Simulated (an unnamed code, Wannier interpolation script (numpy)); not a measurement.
# MnPd: Hall response at cheaper and tighter settings

Aim: repeat the whole chain for MnPd with tighter settings, and see what each step buys.

Main program and level: unnamed code; PBE, plane waves, spinors with spin–orbit coupling; Wannier interpolation.

## Step 1: The starting structure

It takes space group Pm-3m (No. 221, cubic). Conventional cell: a = 3.110 Å, b = 3.110 Å, c = 3.110 Å, α = 90.00°, β = 90.00°, γ = 90.00°. Nearest to Mn lie 8 Pd at 2.69 Å. Nearest to Pd lie 8 Mn at 2.69 Å. Farther neighbours are not listed.

The cell is taken from the Materials Project. The cell comes from a database of computed structures and need not be a phase that has been made.

## Step 2: The state with spin–orbit coupling, the unnamed code

Anomalous and spin Hall currents need spin–orbit coupling here, so the states are spinors from the start. The run fixes the density and the energy scale for the windows of the Wannier step. With the coupling on, the direction of the moments lowers the symmetry and decides which components may be finite. A path through the zone is solved too, as a test for the model.

Starting order: parallel moments, majority spin along (0.00, 0.00, 1.00).

File input.yaml:

```yaml
crystal:
  lattice:
    - [3.11012508, 0.0, 0.0]
    - [0.0, 3.11012508, 0.0]
    - [0.0, 0.0, 3.11012508]
  atoms:
    - { symbol: Mn, position: [0.0, 0.0, 0.0], spin: 3.5, spin_axis: [0.0, 0.0, 1.0] }
    - { symbol: Pd, position: [0.5, 0.5, 0.5] }
kpoints:
  mp_grid: { grid: [6, 6, 6] }
  band_path:
    path:
      - [0.0, 0.0, 0.0]
      - [0.0, 0.5, 0.0]
      - [0.5, 0.5, 0.0]
      - [0.0, 0.0, 0.0]
      - [0.5, 0.5, 0.5]
      - [0.0, 0.5, 0.0]
    npoints: 15
scf:
  occupations: { method: fermi_dirac, width: 0.05 }
  n_extra_bands: 21
  max_iter: 120
hamiltonian:
  xc: pbe
  pseudopotentials: { kind: nc_fr }
magnetization:
  noncollinear: true
  spin_orbit: true
basis:
  ecutwfc: 910.0
output:
  write_bands: true
  eigenvalues: true
checkpoint:
  write: ck
```

Launch:

```sh
$ dft run input.yaml --threads 2 --pin off --max-ram 5120MiB --backend cpu --events-out ev --progress --plain --runs-dir out
```

Numbers of over 12 decimals in the logs are rounded to 6 here.

The program printed:

```text
Warning: basis.ecutwfc = 910 eV is below the records' recommended 1306.14654 eV, and the density's cutoff is lower with it unless basis.ecutrho_ratio is high enough to keep the records' density cutoff: compare with a run at a higher cutoff
scf.n_extra_bands = 21 over 33 filled bands (N_el = 33.0): the run solves 54 bands
Engine: dft, aarch64-unknown-linux-gnu
Pseudopotentials: kind: nc_fr
[...]
k-point 0: bands = [... 29 lower, 15.4603, 16.3754, 16.4473, 16.5111, 18.6331, 18.6332, 19.7128, 19.7495, ... 17 higher]
  k-point 1: bands = [... 29 lower, 15.5477, 15.9325, 16.0657, 16.2651, 18.3883, 18.6766, 19.2407, 19.3179, ... 17 higher]
  k-point 2: bands = [... 29 lower, 15.1553, 15.2937, 15.7910, 15.8240, 17.8408, 18.2999, 18.5547, 18.6372, ... 17 higher]
  k-point 39: bands = [... 29 lower, 16.1069, 16.1074, 16.5020, 16.5497, 16.6014, 20.0454, 20.0456, 24.1301, ... 17 higher]
[key lines of the parts left out:]
SCF converged after 12 iterations
Magnetization: |M| = 4.4204 μB,  M = (-0.0000, +0.0000, +4.4204) μB
Free energy (F): -6649.750041 eV
Fermi energy:    17.152674 eV
```

It took 40 s on 2 threads of Arm Neoverse V2, shared host; peak memory 0.57 GiB; 80 s of CPU time.

Numbers from this step:

```
Fermi energy  : 17.15 eV
magnetization : 4.420 μB
```

The run ends ferromagnetic, in the typed pattern.

The cutoff lies under the one recommended for these potentials, to save time; total energies need not be converged at it.

## Step 3: Overlaps and projections

The dense sums are done on a tight-binding model made from this coarse mesh. The frozen window covers the Fermi energy, where the model has to be best; the outer window reaches high to give the trial orbitals states to project on.

Trial orbitals: Mn 4s, Mn 4p, Mn 3d, Pd 5s, Pd 5p and Pd 4d (36 spinor functions). The windows are counted from the Fermi energy of the run before: outer to 40.8 eV above it, frozen to 2.0 eV.

input.yaml, the sections that differ from step 2:

```yaml
kpoints:
  mp_grid: { grid: [6, 6, 6] }
checkpoint:
  read: ck
  post_process_only: true
output:
  wannier:
    kmesh: [4, 4, 4]
    projections:
      - { species: Mn, l: s, shell: 4 }
      - { species: Mn, l: p, shell: 4 }
      - { species: Mn, l: d, shell: 3 }
      - { species: Pd, l: s, shell: 5 }
      - { species: Pd, l: p, shell: 5 }
      - { species: Pd, l: d, shell: 4 }
    seedname: w
    disentanglement:
      window: [9.15, 57.98]
      frozen_window: [9.15, 19.15]
      conv_tol: 1.0e-07
      mix: 1.0
    minimise: true
    conv_tol: 1.0e-05
    max_iter: 1500
    write_tb: true
    ahc: { kmesh: [16, 16, 16], sigma_tolerance_s_per_cm: 10.0 }
# crystal, scf, hamiltonian, magnetization, basis: as in step 2
```

The program printed:

```text
[...]
Mn: the file doesn't list 4p, so it is added from the neutral free atom
Pd: the file doesn't list 5s, so it is added from the neutral free atom
Pd: the file doesn't list 5p, so it is added from the neutral free atom
[...]
Crystal: 2 atoms, lattice volume = 30.084 Å³
Basis set: ecut = 910 eV, 1863 PW (Γ)
Bands: 54, of which v1, the nominal top of the filled ones, is band 33 counted from 1 (32 counted from 0)
[...]
k-point 2: bands = [... 29 lower, 15.1553, 15.2937, 15.7910, 15.8240, 17.8408, 18.2999, 18.5547, 18.6372, ... 17 higher]
  k-point 39: bands = [... 29 lower, 16.1069, 16.1074, 16.5020, 16.5497, 16.6014, 20.0454, 20.0456, 24.1301, ... 17 higher]
Wannier search: line search 1 of at most 1500: gauge-dependent spread (as the search counts it) 15.3992509 Å², largest recent change 6.8e0 Å² and fall left 1.0e-1 Å² against conv_tol 1.0e-5 Å², 0 stops escaped
[key lines of the parts left out:]
Magnetization: |M| = 4.4204 μB,  M = (+0.0000, +0.0000, +4.4204) μB
Free energy (F): -6649.750041 eV
Fermi energy:    17.152674 eV
```

The job ended after 3.3 min (2 threads; peak memory 0.86 GiB; 6.5 min of CPU time).

Numbers from this step:

```
gauge-invariant spread                         : 24.28 Å²
total spread                                   : 29.82 Å²
line searches of the spread                    : 36
subspace iterations                            : 35
mean miss of frozen states between mesh points : 0.003572 eV
```

The run warns that some states missed the solver's threshold; the test on the path below shows whether that reached the model.

## Step 4: Sums over the zone

The Berry curvature peaks sharply where spin–orbit coupling splits states near the Fermi energy, so the sum is repeated on finer meshes, and a temperature smooths the occupation step.

A script picks the subspace from the projections, lowers the spread by a short descent, and takes spin and orbital operators from the orthonormalised projections. Pairs of states closer than 0.02 eV are damped in the spin and orbital sums (the key broadening serves the optics alone). Meshes are rounded to multiples of the Wannier mesh, and the results are averaged over the point group, which imposes its zeros and equalities. The tops of the windows are set anew from the energies on the Wannier mesh. The key l_leaves_out drops the listed p shells from the orbital operator. Vectors are given as (σ_yz, σ_zx, σ_xy). The axis is that of the majority spin, which the programs print as a positive magnetization (up less down electrons); the magnetic moment of electrons points against their spin, so papers that count along it give the other sign.

File berry.in:

```
seed = w
model = projections
fermi_energy = 17.15267
temperature = 100
threads = 2
electrons = 17
moments = -0.000 -0.000 3.711  -0.000 0.000 0.365
meshes = 16 16 16  32 32 32  52 52 52
reduce_mesh = true
outer_window = 9.15 57.92
frozen_window = 9.15 19.15
subspace_iterations = 15
spread_steps = 150
start = atomic
l_leaves_out = 2 5  # p shells of the metals
broadening = 0.1
plane = -0.0 -0.5 -0.5  0 1 0  0 0 1
plane_points = 61
node_window = 0.2
node_mesh = 14
tight_binding_limit = true
bands_file = bands.tsv
path = 0 0 0  0 0.5 0  0.5 0.5 0  0 0 0  0.5 0.5 0.5  0 0.5 0
check_window = 1.5
```

Launch:

```sh
$ python berry.py berry.in
```

The program printed:

```text
Wannier interpolation of Berry-phase quantities

 bands 86, functions 36, k-points 64 (4 4 4), neighbours 6
 states in the outer window: 62 to 69; frozen: 18 to 22
 subspace: Omega_I = 24.2959 A^2 after 15 iterations; least singular value of the projections 5.07e-02; spread descent 147 steps; share on the trial orbitals 0.9880
 total spread 29.8669 A^2
   n      centre (A)                     spread (A^2)
   1    0.6421    0.0000    0.0002     0.8959
   2    0.0013   -0.7017   -0.0001     0.9442
   3    0.0004   -0.0011   -0.6419     0.8956
   4    0.0001    0.0000    0.7017     0.9442
   5   -0.6420    0.0005   -0.0007     0.8957
   6   -0.7019   -0.0010    0.0000     0.9443
[...]
sums are averaged over 16 operations of the point group (8 with time reversal)
 Fermi level of the model for 17 electrons at 100 K: 17.3418 eV (+189 meV from the typed one)

 bands on the path within 1.5 eV of the Fermi level: miss against the run's own, r.m.s. 11.8 meV, largest 68 meV (794 levels)
 model ready after 16 s

 anomalous Hall conductivity at the Fermi level (S/cm)
   mesh            T = 0: yz          zx          xy    |  T: yz          zx          xy       seconds   points summed
   16   16   16          0.0         0.0       184.9  |         0.0         0.0        87.7       5.1      4096
   32   32   32          0.0         0.0       -71.7  |         0.0         0.0      -121.9       6.0      4800
   52   52   52          0.0         0.0      -501.7  |         0.0         0.0      -295.3      14.9     12544
 mesh 16 16 16: spin Hall z:xy x:yz y:zx      76.1     859.2     597.6; orbital     684.5     810.7     741.5; Nernst   0.000   0.000   1.633
 mesh 32 32 32: spin Hall z:xy x:yz y:zx      52.5     750.7     562.8; orbital     633.9     860.2     831.8; Nernst   0.000   0.000  -0.802
 mesh 52 52 52: spin Hall z:xy x:yz y:zx      73.2     946.8    1011.8; orbital     660.3     735.1     811.7; Nernst   0.000   0.000  -4.534
 without the off-diagonal position elements, mesh 32 32 32, at T:         0.0         0.0      -122.0
 largest part removed by the averaging on the shifted mesh 16 16 16 (noise of model and mesh): ahc 155, shc 423, ohc 260

 at the Fermi level, T = 100 K: states below 17.007, density of states 1.227 /eV a cell
 anomalous Nernst conductivity yz zx xy (A/(m K)):     0.000     0.000    -4.534
 plasma energies xx yy zz (eV):    6.336    6.336    6.113
 spin moment of the model (muB):    0.000    0.000    4.434
 orbital moment about the atoms (muB):   0.0000   0.0000   0.0406
 spin Hall conductivity ((hbar/e) S/cm); rows current, columns field
   x         0.0        0.0        0.0
             0.0        0.0      946.8
             0.0    -1011.8        0.0
   y         0.0        0.0     -946.8
             0.0        0.0        0.0
          1011.8        0.0        0.0
   z         0.0       73.2        0.0
           -73.2        0.0        0.0
             0.0        0.0        0.0
 orbital (atom-centred) Hall conductivity ((hbar/e) S/cm); rows current, columns field
   x         0.0        0.0        0.0
             0.0        0.0      735.1
             0.0     -811.7        0.0
   y         0.0        0.0     -735.1
             0.0        0.0        0.0
           811.7        0.0        0.0
   z         0.0      660.3        0.0
          -660.3        0.0        0.0
             0.0        0.0        0.0
[...]
curvature map on 61 x 61 points: largest |Omega| x y z (A^2)        0.1      155.7      127.5

 touching points of neighbouring bands within 0.2 eV: 36 found (7 s; the search isn't exhaustive)
    k (fractional)              lower band  E-EF (eV)  Chern number
   0.0531  -0.4999  -0.1710       18      -0.163 line or unresolved
   0.4999   0.0535  -0.1707       18      -0.163 line or unresolved
  -0.0533  -0.4999   0.1708       18      -0.163 line or unresolved
   0.4999  -0.0535   0.1707       18      -0.163 line or unresolved
   0.1660  -0.0621  -0.5000       18      -0.155 line or unresolved
  -0.0629   0.1654   0.5000       18      -0.155 line or unresolved
   0.0987  -0.1322  -0.5000       18      -0.136 line or unresolved
   0.4365   0.0355   0.0000       18       0.158 line or unresolved
  -0.1345   0.0966   0.5000       18      -0.137 line or unresolved
   0.0227   0.4344   0.0000       18       0.176 line or unresolved
   0.0679   0.5000  -0.4991       17       0.177 line or unresolved
  -0.5000   0.0678  -0.4991       17       0.177 line or unresolved
  -0.4999  -0.4997   0.0220       17       0.110 line or unresolved
   0.0209  -0.1962  -0.5000       18      -0.182 line or unresolved
  -0.1957   0.0220   0.5000       18      -0.182 line or unresolved
   0.0888   0.1418   0.5000       18      -0.139 line or unresolved
   0.1336   0.0975   0.5000       18      -0.136 line or unresolved
  -0.5000   0.0536   0.1706       18      -0.163 line or unresolved
  -0.1895  -0.4923   0.0000       18      -0.179 line or unresolved
  -0.4924  -0.1896   0.0000       18      -0.179 line or unresolved
   0.0532   0.5000   0.1709       18      -0.163 line or unresolved
   0.0000   0.5000  -0.1980       18      -0.188 line or unresolved
  -0.5000  -0.0002  -0.1980       18      -0.188 line or unresolved
  -0.1078   0.4419   0.3681       17       0.179       +1
  -0.1645  -0.4810   0.0000       18      -0.134 line or unresolved
   0.1069   0.4426   0.3680       17       0.174       +1
  -0.4818  -0.1663   0.0000       18      -0.138 line or unresolved
  -0.0532   0.5000  -0.1710       18      -0.163 line or unresolved
  -0.5000  -0.0530  -0.1711       18      -0.163 line or unresolved
   0.1059   0.4432  -0.3680       17       0.170       -1
  -0.2006  -0.0087   0.5000       18      -0.187 line or unresolved
  -0.0087  -0.2006  -0.5000       18      -0.187 line or unresolved
  -0.4409   0.1094   0.3681       17       0.186 line or unresolved
  -0.5000  -0.5000   0.0727       16       0.093       -1
   0.5000   0.5000  -0.1155       17       0.097       -1
  -0.1093   0.4410  -0.3681       17       0.186 line or unresolved

 done after 56 s
```

It took 57 s on 2 threads; peak memory 0.33 GiB; 88 s of CPU time.

Counting electrons on the dense mesh moves the Fermi energy by +189 meV from the typed one; the mesh and smearing of the self-consistent run and the miss of the model all enter. All sums of the script use the moved value.

The model follows the run's bands within 1.5 eV of the Fermi energy to 12 meV r.m.s. and 68 meV at worst, inside the 50 and 400 meV that were set as limits.

On the meshes from coarse to fine the Hall conductivity along the spin axis at 100 K reads 88, -122 and -295 S/cm. The last step changes it by about 59 %, so the sum is not converged.

On the meshes from coarse to fine the spin Hall component z:xy at 100 K reads 76, 52 and 73 (hbar/e) S/cm. The last step changes it by about 28 %, so the sum is not converged.

T = 100 K, mesh [52, 52, 52]. Anomalous Hall conductivity, xy against shift of the Fermi energy, zero at the neutral filling:

| shift of the Fermi energy (eV) | anomalous Hall conductivity, xy (S/cm) |
| --- | --- |
| -1.50 | -275 |
| -1.40 | -446 |
| -1.30 | -1084 |
| -1.20 | -704 |
| -1.10 | -487 |
| -1.00 | -647 |
| -0.90 | -579 |
| -0.80 | -438 |
| -0.65 | -699 |
| -0.55 | -623 |
| -0.45 | -528 |
| -0.35 | -655 |
| -0.25 | -2474 |
| -0.15 | -22.7 |
| -0.05 | -91.9 |
| 0.00 | -295 |
| 0.05 | 25.3 |
| 0.15 | -188 |
| 0.25 | -83.5 |
| 0.35 | -115 |
| 0.45 | -197 |
| 0.55 | -298 |
| 0.65 | -325 |
| 0.80 | -507 |
| 0.90 | -3368 |
| 1.00 | -830 |
| 1.10 | -666 |
| 1.20 | 293 |
| 1.30 | -360 |
| 1.40 | -1000 |
| 1.50 | -120 |

T = 100 K, mesh [52, 52, 52]. Spin Hall conductivity, z:xy against shift of the Fermi energy, zero at the neutral filling:

shift of the Fermi energy (eV), spin Hall conductivity, z:xy ((hbar/e) S/cm) and a bar from the least value:
```
    -1.50        405 #####################
    -1.35        618 ###########################
    -1.20        709 ##############################
    -1.05        613 ###########################
    -0.95        661 #############################
    -0.80        351 ###################
    -0.65         45 ##########
    -0.50        -59 #######
    -0.35       -135 #####
    -0.20         64 ###########
    -0.05         35 ##########
     0.00         73 ###########
     0.05         60 ##########
     0.20         92 ###########
     0.35         92 ###########
     0.50         22 #########
     0.65        104 ############
     0.80         84 ###########
     0.95        -95 ######
     1.05       -285 
     1.20        -42 #######
     1.35       -246 #
     1.50       -197 ###
```

## Step 5: SCF on spinors, the unnamed code

The chain is run anew with the cutoff, the self-consistent mesh, the Wannier mesh and the top of the frozen window raised together, so their effects aren't told apart.

Starting order: parallel moments, majority spin along (0.00, 0.00, 1.00).

input.yaml, the sections that differ from step 3:

```yaml
kpoints:
  mp_grid: { grid: [7, 7, 7] }
  band_path:
    path:
      - [0.0, 0.0, 0.0]
      - [0.0, 0.5, 0.0]
      - [0.5, 0.5, 0.0]
      - [0.0, 0.0, 0.0]
      - [0.5, 0.5, 0.5]
      - [0.0, 0.5, 0.0]
    npoints: 15
basis:
  ecutwfc: 1040.0
output:
  write_bands: true
  eigenvalues: true
checkpoint:
  write: ck
# crystal, scf, hamiltonian, magnetization: as in step 3
```

Launch:

```sh
$ dft run input.yaml --threads 2 --pin off --max-ram 5120MiB --backend cpu --events-out ev --progress --plain --runs-dir out
```

The program printed:

```text
[...]
Crystal: 2 atoms, lattice volume = 30.084 Å³
Basis set: ecut = 1040 eV, 2301 PW (Γ)
Bands: 54, of which v1, the nominal top of the filled ones, is band 33 counted from 1 (32 counted from 0)
Symmetry: 8 space group operations + 8 with time reversal
[...]
k-points: 40 of 343 (time reversal used)
[...]
k-point 0: bands = [... 29 lower, 15.4709, 16.3594, 16.4306, 16.4939, 18.6702, 18.6705, 19.7279, 19.7641, ... 17 higher]
  k-point 1: bands = [... 29 lower, 15.5330, 16.0309, 16.1631, 16.3006, 18.4898, 18.7066, 19.3710, 19.4475, ... 17 higher]
  k-point 2: bands = [... 29 lower, 15.3562, 15.4855, 15.7219, 15.9458, 18.0476, 18.5583, 18.7625, 18.8418, ... 17 higher]
  k-point 39: bands = [... 29 lower, 15.6874, 15.7033, 16.3081, 17.0812, 17.1167, 19.9269, 19.9283, 21.6221, ... 17 higher]
[key lines of the parts left out:]
SCF converged after 13 iterations
Magnetization: |M| = 4.5306 μB,  M = (+0.0000, -0.0000, +4.5306) μB
Free energy (F): -6650.347555 eV
Fermi energy:    17.468984 eV
```

It took 56 s on 2 threads; peak memory 0.67 GiB; 1.9 min of CPU time.

This step gave:

```yaml
fermi_energy: 17.47 eV
magnetization: 4.531 μB
```

The run ends ferromagnetic, in the typed pattern.

Against the run before, the free energy moves by -299 meV an atom.

## Step 6: Wannier functions

The Wannier step is made anew for this run.

Trial orbitals: Mn 4s, Mn 4p, Mn 3d, Pd 5s, Pd 5p and Pd 4d (36 spinor functions). The windows are counted from the Fermi energy of the run before: outer to 40.8 eV above it, frozen to 3.0 eV.

input.yaml, the sections that differ from step 5:

```yaml
kpoints:
  mp_grid: { grid: [7, 7, 7] }
checkpoint:
  read: ck
  post_process_only: true
output:
  wannier:
    kmesh: [5, 5, 5]
    projections:
      - { species: Mn, l: s, shell: 4 }
      - { species: Mn, l: p, shell: 4 }
      - { species: Mn, l: d, shell: 3 }
      - { species: Pd, l: s, shell: 5 }
      - { species: Pd, l: p, shell: 5 }
      - { species: Pd, l: d, shell: 4 }
    seedname: w
    disentanglement:
      window: [9.13, 58.3]
      frozen_window: [9.13, 20.47]
      conv_tol: 1.0e-07
      mix: 0.5
    minimise: true
    conv_tol: 1.0e-05
    max_iter: 1500
    write_tb: true
    ahc: { kmesh: [15, 15, 15], sigma_tolerance_s_per_cm: 10.0 }
# crystal, scf, hamiltonian, magnetization, basis: as in step 5
```

The program printed:

```text
[...]
Mn: the file doesn't list 4p, so it is added from the neutral free atom
Pd: the file doesn't list 5s, so it is added from the neutral free atom
Pd: the file doesn't list 5p, so it is added from the neutral free atom
[...]
Crystal: 2 atoms, lattice volume = 30.084 Å³
Basis set: ecut = 1040 eV, 2301 PW (Γ)
Bands: 54, of which v1, the nominal top of the filled ones, is band 33 counted from 1 (32 counted from 0)
[...]
k-point 0: bands = [... 29 lower, 15.4709, 16.3594, 16.4306, 16.4939, 18.6702, 18.6705, 19.7279, 19.7641, ... 17 higher]
  k-point 1: bands = [... 29 lower, 15.5330, 16.0309, 16.1631, 16.3006, 18.4898, 18.7066, 19.3710, 19.4475, ... 17 higher]
  k-point 2: bands = [... 29 lower, 15.3562, 15.4855, 15.7219, 15.9458, 18.0476, 18.5583, 18.7625, 18.8418, ... 17 higher]
  k-point 39: bands = [... 29 lower, 15.6874, 15.7033, 16.3081, 17.0812, 17.1167, 19.9269, 19.9283, 21.6221, ... 17 higher]
[...]
[key lines of the parts left out:]
Magnetization: |M| = 4.5306 μB,  M = (-0.0000, +0.0000, +4.5306) μB
Free energy (F): -6650.347555 eV
Fermi energy:    17.468984 eV
```

It took 3.5 min on 2 threads; peak memory 1.7 GiB; 6.8 min of CPU time.

Numbers from this step:

| Item | Value |
| --- | --- |
| gauge-invariant spread | 25.06 Å² |
| total spread | 30.77 Å² |
| line searches of the spread | 35 |
| subspace iterations | 76 |
| mean miss of frozen states between mesh points | 0.002800 eV |

The run warns that some states missed the solver's threshold; the test on the path below shows whether that reached the model.

(Part 1 of 3 ends here.)

[Logs and program files are shortened in this print: banners, set-up blocks, solver, clock and traceback lines can be left out without a mark of their own.]

[Logs are printed without paths, hosts, clocks, repeated set-up lines and the standing remarks that a program may print on its own settings, such as how far it seeks lower states.]

[Hosts, paths, dates, database ids (printed as entryN), source tags and the programs' standing remarks are cut or masked in the printed files.]

[Where a cell is said to come from a database of computed structures, the database is the Materials Project.]

[Lattice constants of own cells that a recipe calls measured were typed without a cited source.]
